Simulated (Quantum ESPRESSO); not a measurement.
# AgBr: pressure against volume, fitted and tested on a withheld row

The database entry behind the starting cell differs from later determinations by our own check (about 0.6 % short of the room-temperature cell), so it need not match the best structure at ambient conditions.

System: AgBr, 1 Ag and 1 Br in the cell, space group Fm-3m. From the study “Grüneisen parameters and expansion of AgBr (Fm-3m)”.

Method: DFT PBE+D3(BJ), scalar-relativistic, plane waves, GBRV ultrasoft pseudopotentials (Quantum ESPRESSO 7.5). Settings shared by all rows: cutoff 40 Ry, 8×8×8 k-mesh, fixed occupations, SCF threshold 1.00e-12 Ry. The q-mesh is coarse, and the expansion can converge slowly with it. The printed pressures lie 0.65 GPa below −dE/dV of the same runs on average, in a series that spans 4.4 GPa: energy and stress disagree, as they do when the basis is incomplete, so the pressures are not converged.

Each row is one run; the cell is scaled evenly and the fractional positions agree within 0.0002.

Computed values, one withheld (times on 8 MPI ranks of AMD EPYC 7B13 (Zen 3), shared host):

```tsv
volume (Å³/atom)	pressure (GPa)	time
22.772	1.092	3.5 s
23.236	0.017	3.5 s
23.701	-0.925	3.6 s
24.166	-1.755	3.6 s
24.63	?	3.6 s
25.211	-3.278	3.7 s
```

**Question.** What pressure should the row at volume = 24.63 Å³/atom hold? Fit a suitable law to the other rows.

**Law.** The bulk modulus is B = −dP/d ln V, and it changes with volume, so the pressure is fitted as a parabola in u = ln(V/24.166). In symbols, P = c0 + c1 u + c2 u², with pressure in GPa.

**Fit.** Least squares on 5 rows gives c0 = -1.76201, c1 = -40.8391 and c2 = 119.794.

```tsv
volume (Å³/atom)	u	computed	fit	computed − fit
22.772	-0.059415	1.092	1.0873	0.0047
23.236	-0.039244	0.017	0.0252	-0.0082
23.701	-0.019429	-0.925	-0.9233	-0.0017
24.166	0	-1.755	-1.7620	0.0070
25.211	0.042334	-3.278	-3.2762	-0.0018
```

At V = 24.166, where u = 0, the slope gives B = −dP/d ln V = 40.8 GPa. The fit crosses zero pressure at u = -0.0387, V = 23.25 Å³/atom.

The printed pressures lie about 0.65 GPa under −dE/dV of the same runs, a sign of an unconverged basis, so the zero of this fit need not be the minimum of the energy.

**Prediction.** At volume = 24.63 Å³/atom, u = 0.019019, so the law predicts -2.4954 GPa. The computed value is -2.488 GPa, 0.0074 above the prediction (0.3 % of it). The row lies between fitted rows, so this is an interpolation. The miss is 1.4 times the rms residual of the fit, 0.0054.

[Logs are printed without paths, hosts, clocks, repeated set-up lines and the standing remarks that a program may print on its own settings, such as how far it seeks lower states.]

[Hosts, paths, dates, database ids (printed as entryN), source tags and the programs' standing remarks are cut or masked in the printed files.]

[A step with changed settings may run another functional than the one named; its input shows which.]
